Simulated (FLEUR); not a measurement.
# Collinear magnetic orders of NdCd with FLEUR, part 2 of 3

Aim: find out whether NdCd carries moments, and which collinear order costs least.

FLEUR MaX-R8.1; PBE with U = 6 eV on Nd f; all-electron FLAPW, Dirac cores, scalar-relativistic bands.

So far, largest spin moment in the muffin-tin sphere (μB): step 2 (order 1, typed as ferro +) 3.29.

### Step 3. Start 2: antiferro q=(1/2,1/2,1/2) +-

Reversing part of the moments tests the sign of the couplings between them.

The cell is doubled to 4 atoms to hold this order. The mesh is halved along the doubled vector, so that both cells sample the same points. The k list default-1 (kpts.xml, not shown) is a Γ-centred 3×6×6 mesh.

Contents of inp.xml:

```
<?xml version="1.0" encoding="UTF-8" standalone="no"?>
<fleurInput fleurInputVersion="0.39">
   <comment>
      NdCd
   </comment>
   <calculationSetup>
      <cutoffs Kmax="3.6" Gmax="10.8" GmaxXC="10.8" numbands="0"/>
      <scfLoop itmax="130" minDistance="0.0001" maxIterBroyd="15" imix="Anderson" alpha="0.05" precondParam="0.0" spinf="2.0" sdNocoIR="T"/>
      <coreElectrons ctail="T" frcor="F" kcrel="0" coretail_lmax="0"/>
      <xcFunctional name="pbe" relativisticCorrections="F"/>
      <magnetism jspins="2"/>
      <soc l_soc="F" theta="0.0" phi="0.0" spav="F"/>
      <expertModes spex="0" secvar="F"/>
      <geometryOptimization l_f="F" forcealpha="1.0" forcemix="BFGS" epsdisp="0.00001" epsforce="0.00001"/>
      <ldaU l_linMix="F" mixParam="0.05" spinf="1.0"/>
   </calculationSetup>
   <cell>
      <bzIntegration valenceElectrons="64.0" mode="hist" fermiSmearingEnergy="0.00293995">
         <kPointListSelection listName="default-1"/>
         <xi:include xmlns:xi="http://www.w3.org/2001/XInclude" href="kpts.xml"> </xi:include>
      </bzIntegration>
      <xi:include xmlns:xi="http://www.w3.org/2001/XInclude" href="sym.xml"> </xi:include>
      <bulkLattice scale="1.0">
         <bravaisMatrix>
            <row-1>   14.5305103497826220     0.0000000000000000     0.0000000000000000</row-1>
            <row-2>    7.2652551748913110     7.2652551748913110     0.0000000000000000</row-2>
            <row-3>    7.2652551748913110     0.0000000000000000     7.2652551748913110</row-3>
         </bravaisMatrix>
      </bulkLattice>
   </cell>
   <atomSpecies>
      <species name="Neodymium 3.001" element="Nd" atomicNumber="60">
         <mtSphere radius="2.8" gridPoints="925" logIncrement="0.014"/>
         <atomicCutoffs lmax="10" lnonsphr="8"/>
         <electronConfig flipSpins="F">
            <coreConfig>(1s1/2) (2s1/2) (2p1/2) (2p3/2) (3s1/2) (3p1/2) (3p3/2) (4s1/2) (3d3/2) (3d5/2) (4p1/2) (4p3/2) (4d3/2) (4d5/2)</coreConfig>
            <valenceConfig>(5s1/2) (5p1/2) (5p3/2) (6s1/2) (4f5/2) (4f7/2)</valenceConfig>
            <stateOccupation state="(4f5/2)" spinUp="1.2147857142857" spinDown="0.4995"/>
            <stateOccupation state="(4f7/2)" spinUp="2.2857142857143" spinDown="0.0"/>
         </electronConfig>
         <energyParameters s="6" p="6" d="5" f="4"/>
         <ldaU l="3" U="6.0" J="0.0" l_amf="F"/>
         <lo type="SCLO" l="0" n="5" eDeriv="0"/>
         <lo type="SCLO" l="1" n="5" eDeriv="0"/>
      </species>
      <species name="Neodymium -3.001" element="Nd" atomicNumber="60">
         <mtSphere radius="2.8" gridPoints="925" logIncrement="0.014"/>
         <atomicCutoffs lmax="10" lnonsphr="8"/>
         <electronConfig flipSpins="F">
            <coreConfig>(1s1/2) (2s1/2) (2p1/2) (2p3/2) (3s1/2) (3p1/2) (3p3/2) (4s1/2) (3d3/2) (3d5/2) (4p1/2) (4p3/2) (4d3/2) (4d5/2)</coreConfig>
            <valenceConfig>(5s1/2) (5p1/2) (5p3/2) (6s1/2) (4f5/2) (4f7/2)</valenceConfig>
            <stateOccupation state="(4f5/2)" spinUp="0.4995" spinDown="1.2147857142857"/>
            <stateOccupation state="(4f7/2)" spinUp="0.0" spinDown="2.2857142857143"/>
         </electronConfig>
         <energyParameters s="6" p="6" d="5" f="4"/>
         <ldaU l="3" U="6.0" J="0.0" l_amf="F"/>
         <lo type="SCLO" l="0" n="5" eDeriv="0"/>
         <lo type="SCLO" l="1" n="5" eDeriv="0"/>
      </species>
      <species name="Cadmium (Cd)" element="Cd" atomicNumber="48">
         <mtSphere radius="2.8" gridPoints="925" logIncrement="0.014"/>
         <atomicCutoffs lmax="10" lnonsphr="8"/>
         <electronConfig flipSpins="F">
            <coreConfig>(1s1/2) (2s1/2) (2p1/2) (2p3/2) (3s1/2) (3p1/2) (3p3/2) (4s1/2) (3d3/2) (3d5/2)</coreConfig>
            <valenceConfig>(4p1/2) (4p3/2) (5s1/2) (4d3/2) (4d5/2)</valenceConfig>
         </electronConfig>
         <energyParameters s="5" p="5" d="4" f="4"/>
         <lo type="SCLO" l="1" n="4" eDeriv="0"/>
      </species>
   </atomSpecies>
   <atomGroups>
      <atomGroup species="Neodymium 3.001">
         <relPos label="                   1">1.000/2.000 1.000/2.000 1.000/2.000</relPos>
         <force calculate="T" relaxXYZ="TTT"/>
      </atomGroup>
      <atomGroup species="Neodymium -3.001">
         <relPos label="                   2">.0000000000 1.000/2.000 1.000/2.000</relPos>
         <force calculate="T" relaxXYZ="TTT"/>
      </atomGroup>
      <atomGroup species="Cadmium (Cd)">
         <relPos label="                   3">-1.000/4.000 .0000000000 .0000000000</relPos>
         <relPos label="                   4">1.000/4.000 .0000000000 .0000000000</relPos>
         <force calculate="T" relaxXYZ="TTT"/>
      </atomGroup>
   </atomGroups>
   <output dos="F" band="F" slice="F">
      <bandDOS minEnergy="-.5*Htr" maxEnergy="0.5*Htr" sigma="0.015" storeEVData="T"/>
      <plotting iplot="0" polar="F">
         <plot TwoD="T" vec1="  1.0  0.0  0.0" vec2="  0.0  1.0  0.0" vec3="  0.0  0.0  1.0" zero="  0.0  0.0  0.0" file="plot"/>
      </plotting>
      <moessbauerParams electricFieldGradient="F" isomerShift="F" coreHyperfine="F" valenceHyperfine="F"/>
   </output>
</fleurInput>
```

Contents of crystal.txt:

```
NdCd
&input film=F cartesian=F /
7.68921494000  0.00000000000  0.00000000000
3.84460747000  3.84460747000  0.00000000000
3.84460747000  0.00000000000  3.84460747000
1.8897261246
1.0 1.0 1.0

4
60 0.75000000000  0.50000000000  0.50000000000 : 3.001
60 0.25000000000  0.50000000000  0.50000000000 : -3.001
48 0.00000000000  0.00000000000  0.00000000000
48 0.50000000000  0.00000000000  0.00000000000

&kpt div1=3 div2=6 div3=6 gamma=T /
```

Run with:

```console
OMP_NUM_THREADS=1 inpgen -f crystal.txt > inpgen.log  # inp.xml is then edited as shown
OMP_NUM_THREADS=1 mpirun -n 4 fleur_MPI > fleur.log
```

Log:

```text
[banner, memory and clock lines left out]
Welcome to FLEUR        (www.flapw.de)
      MaX-Release 8.1          (www.max-centre.eu)

 ========== k-point set info ==========
 Selected k-point list: default-1
 k-point list type: mesh
 3 x 6 x 6
 Number of k points: 20

 ------------Calculation Setup---------------------------
 Number of PE/node        :            4
 Number of OMP-threads    :            1
 k-points in parallel     :            4
 pe's per k-point         :            1
 No of k-point loops      :            5
 Eigenvalue solver        :       lapack
 Number of basis functions:          644
 Approximate size of matrices (H+S) per k-point:         0.006 GB
 Iteration:     1   Distance:      31.44335657 me/bohr^3
 Iteration:     2   Distance:      29.52038693 me/bohr^3
 Iteration:     3   Distance:      23.55876294 me/bohr^3
 Iteration:     4   Distance:      59.39914529 me/bohr^3
 Iteration:     5   Distance:      59.91388639 me/bohr^3
 Iteration:     6   Distance:      62.80516204 me/bohr^3
 Iteration:     7   Distance:      63.33479442 me/bohr^3
 Iteration:     8   Distance:       7.76308440 me/bohr^3
 Invalid elements in DFT+U matrix after mixing:
 Reset of history
 Iteration:     9   Distance:       7.11806406 me/bohr^3
 Iteration:    10   Distance:      17.82193659 me/bohr^3
[... 42 iterations left out ...]
 Iteration:    53   Distance:       0.00169269 me/bohr^3
 Iteration:    54   Distance:       0.00107721 me/bohr^3
 Iteration:    55   Distance:       0.00124898 me/bohr^3
 Iteration:    56   Distance:       0.00067234 me/bohr^3
 Iteration:    57   Distance:       0.00045470 me/bohr^3
 Iteration:    58   Distance:       0.00039683 me/bohr^3
 Iteration:    59   Distance:       0.00014238 me/bohr^3
 Iteration:    60   Distance:       0.00010426 me/bohr^3
 Iteration:    61   Distance:       0.00010285 me/bohr^3
 Iteration:    62   Distance:       0.00009284 me/bohr^3

 ********************************************************************
 Run finished successfully
 Stop message:
   all done
 ********************************************************************

--- out.xml (last complete iteration) ---
<iteration numberForCurrentRun="   62" overallNumber="   62">
         [... left out ...]
         <bandgap value="0.0001262943" units="eV"/>
         <sumValenceSingleParticleEnergies value="-31.5319999876" units="Htr"/>
         <FermiEnergy value="0.2970347561" units="Htr"/>
         <valenceDensity>
            <mtCharges spin="1">
               <mtCharge atomType="1" total="7.4301644" s="1.0637741" p="2.9042749" d="0.4829851" f="2.9782438"/>
               <mtCharge atomType="2" total="4.3267915" s="1.0547109" p="2.8923018" d="0.3616798" f="0.0171904"/>
               <mtCharge atomType="3" total="8.5659403" s="0.4257634" p="3.2727624" d="4.8625388" f="0.0036171"/>
            </mtCharges>
            <mtCharges spin="2">
               <mtCharge atomType="1" total="4.3272285" s="1.0547173" p="2.8923180" d="0.3620921" f="0.0171923"/>
               <mtCharge atomType="2" total="7.4306240" s="1.0637780" p="2.9042919" d="0.4834262" f="2.9782414"/>
               <mtCharge atomType="3" total="8.5659820" s="0.4257450" p="3.2727923" d="4.8625628" f="0.0036226"/>
            </mtCharges>
            <spinDependentCharge spin="1" total="31.9990045" interstitial="3.1101680" mtSpheres="28.8888365"/>
            <spinDependentCharge spin="2" total="32.0009955" interstitial="3.1111790" mtSpheres="28.8898165"/>
            <totalCharge value="64.0000000000"/>
         </valenceDensity>
         [... left out ...]
         <magneticMomentsInMTSpheres units="muBohr">
            <globalMagMoment atomType="1" vec="0.00000   0.00000   3.10294"/>
            <localMagMoment atomType="1" vec="0.00000   0.00000   3.10294"/>
            <globalMagMoment atomType="2" vec="0.00000   0.00000  -3.10383"/>
            <localMagMoment atomType="2" vec="0.00000   0.00000  -3.10383"/>
            <globalMagMoment atomType="3" vec="0.00000   0.00000  -0.00004"/>
            <localMagMoment atomType="3" vec="0.00000   0.00000  -0.00004"/>
         </magneticMomentsInMTSpheres>
         [... left out ...]
         <totalEnergy value="   -30452.1614019137" units="Htr">
            <sumOfEigenvalues value="   -18600.4485371414">
               <coreElectrons value="-18568.9165371538"/>
               <valenceElectrons value="-31.5319999876"/>
            </sumOfEigenvalues>
            <densityCoulombPotentialIntegral value="-50119.2084663746"/>
            <densityEffectivePotentialIntegral value="-51106.0106338070"/>
            <chargeDenXCDenIntegral value="-755.7608921118"/>
            <FockExchangeEnergyValence value="0.0000000000"/>
            <FockExchangeEnergyCore value="0.0000000000"/>
         [... left out ...]
            <dftUCorrection value="-0.6474515074"/>
            <tkbTimesEntropy value="0.0038377400"/>
            <freeEnergy value="-30452.1652396537"/>
            <extrapolationTo0K value="-30452.1633207837"/>
         </totalEnergy>
         [... left out ...]
         <ldaUDensityMatrixConvergence>
            <distance spin="1" distance="0.000001"/>
            <distance spin="2" distance="0.000001"/>
         </ldaUDensityMatrixConvergence>
         <densityConvergence units="me/bohr^3">
            <chargeDensity spin="1" distance="0.0000477083"/>
            <chargeDensity spin="2" distance="0.0000510831"/>
            <overallChargeDensity distance="0.0000339349"/>
            <spinDensity distance="0.0000928415"/>
         </densityConvergence>
      </iteration>
```

Wall time 1.8 min (4 MPI ranks of Intel Xeon 6975P-C (Granite Rapids), shared host); peak memory 0.4 GiB.

Spin moment in the muffin-tin sphere by atom:

```csv
atom,spin moment in the muffin-tin sphere (μB)
Nd1,3.10
Nd2,-3.10
Cd3,0.00
Cd4,0.00
```

Read from the output:

```
free energy                                                       : -828645.6304 eV
program's band gap on this mesh (in a metal only a level spacing) : 1.26e-4 eV
magnetization                                                     : 0 μB
final state                                                       : antiferromagnetic
```

It lies 39.2 meV a seeded atom over the first start, and its largest moment is 3.10 μB against 3.29 μB.

### Step 4. Order 3, typed as antiferro q=(0,1/2,1/2) +-

Reversing part of the moments tests the sign of the couplings between them.

This order needs a doubled cell of 4 atoms. The mesh is halved along the doubled vector, so that both cells sample the same points. The k list default-1 (kpts.xml, not shown) is a Γ-centred 6×3×6 mesh.

Edit inp.xml of step 3 so:

```diff
@@ -24,5 +24,5 @@
          <bravaisMatrix>
-            <row-1>   14.5305103497826220     0.0000000000000000     0.0000000000000000</row-1>
-            <row-2>    7.2652551748913110     7.2652551748913110     0.0000000000000000</row-2>
-            <row-3>    7.2652551748913110     0.0000000000000000     7.2652551748913110</row-3>
+            <row-1>    7.2652551748913110     0.0000000000000000     0.0000000000000000</row-1>
+            <row-2>    0.0000000000000000    14.5305103497826220     0.0000000000000000</row-2>
+            <row-3>    0.0000000000000000     7.2652551748913110     7.2652551748913110</row-3>
          </bravaisMatrix>
@@ -72,3 +72,3 @@
       <atomGroup species="Neodymium 3.001">
-         <relPos label="                   1">1.000/2.000 1.000/2.000 1.000/2.000</relPos>
+         <relPos label="                   1">1.000/2.000 .0000000000 1.000/2.000</relPos>
          <force calculate="T" relaxXYZ="TTT"/>
@@ -76,3 +76,3 @@
       <atomGroup species="Neodymium -3.001">
-         <relPos label="                   2">.0000000000 1.000/2.000 1.000/2.000</relPos>
+         <relPos label="                   2">1.000/2.000 1.000/2.000 1.000/2.000</relPos>
          <force calculate="T" relaxXYZ="TTT"/>
@@ -80,4 +80,4 @@
       <atomGroup species="Cadmium (Cd)">
-         <relPos label="                   3">-1.000/4.000 .0000000000 .0000000000</relPos>
-         <relPos label="                   4">1.000/4.000 .0000000000 .0000000000</relPos>
+         <relPos label="                   3">.0000000000 .0000000000 .0000000000</relPos>
+         <relPos label="                   4">.0000000000 1.000/2.000 .0000000000</relPos>
          <force calculate="T" relaxXYZ="TTT"/>
```

Contents of crystal.txt:

```
NdCd
&input film=F cartesian=F /
3.84460747000  0.00000000000  0.00000000000
0.00000000000  7.68921494000  0.00000000000
0.00000000000  3.84460747000  3.84460747000
1.8897261246
1.0 1.0 1.0

4
60 0.50000000000  0.00000000000  0.50000000000 : 3.001
60 0.50000000000  0.50000000000  0.50000000000 : -3.001
48 0.00000000000  0.00000000000  0.00000000000
48 0.00000000000  0.50000000000  0.00000000000

&kpt div1=6 div2=3 div3=6 gamma=T /
```

Log:

```text
[banner, memory and clock lines left out]
Welcome to FLEUR        (www.flapw.de)
      MaX-Release 8.1          (www.max-centre.eu)

 ========== k-point set info ==========
 Selected k-point list: default-1
 k-point list type: mesh
 6 x 3 x 6
 Number of k points: 32

 [... set-up left out ...]
 Iteration:     1   Distance:      31.44252005 me/bohr^3
 Iteration:     2   Distance:      29.51878202 me/bohr^3
 Iteration:     3   Distance:      23.73479611 me/bohr^3
 Iteration:     4   Distance:      59.19257324 me/bohr^3
 Iteration:     5   Distance:      59.80657924 me/bohr^3
[...]
[... left out ...]
            <freeEnergy value="-30452.1658539039"/>
            <extrapolationTo0K value="-30452.1639026541"/>
         </totalEnergy>
         [... left out ...]
         <ldaUDensityMatrixConvergence>
            <distance spin="1" distance="0.000006"/>
            <distance spin="2" distance="0.000006"/>
         </ldaUDensityMatrixConvergence>
         <densityConvergence units="me/bohr^3">
            <chargeDensity spin="1" distance="0.0000612143"/>
            <chargeDensity spin="2" distance="0.0000557420"/>
            <overallChargeDensity distance="0.0000614393"/>
            <spinDensity distance="0.0000996691"/>
         </densityConvergence>
      </iteration>
```

Wall time 3.1 min (4 MPI ranks); peak memory 0.46 GiB.

Spin moment in the muffin-tin sphere by atom:

```csv
atom,spin moment in the muffin-tin sphere (μB)
Nd1,3.17
Nd2,-3.17
Cd3,0.00
Cd4,0.00
```

This step gave:

```yaml
free_energy: -828645.6471 eV
program_s_band_gap_on_this_mesh_in_a_metal_only_a_level_spacing: 2.73e-4 eV
magnetization: 0 μB
final_state: antiferromagnetic
```

It lies 30.9 meV a seeded atom over the first start, and its largest moment is 3.17 μB against 3.29 μB.

### Step 5. The states side by side

Free energies are divided by the number of seeded atoms, so that cells of unlike size compare. Wavevectors q in the names are fractions of the primitive cell's reciprocal vectors.

Orders:

```csv
start,final state,typed order kept,energy over the lowest (meV a seeded atom),largest sphere moment (μB),net moment (μB a primitive cell),mesh matched,CPU time (s)
ferro +,ferromagnetic,yes,0,3.288,3.63,yes,56.14
"antiferro q=(1/2,1/2,1/2) +-",antiferromagnetic,yes,39.22,3.104,9.96e-4,yes,421.4
"antiferro q=(0,1/2,1/2) +-",antiferromagnetic,yes,30.86,3.168,2.75e-4,yes,751.1
```

(Part 2 of 3 ends here.)

[Logs and program files are shortened in this print: banners, set-up blocks, solver, clock and traceback lines can be left out without a mark of their own.]

[Logs are printed without paths, hosts, clocks, repeated set-up lines and the standing remarks that a program may print on its own settings, such as how far it seeks lower states.]

[Hosts, paths, dates, database ids (printed as entryN), source tags and the programs' standing remarks are cut or masked in the printed files.]

[Where a cell is said to come from a database of computed structures, the database is the Materials Project.]
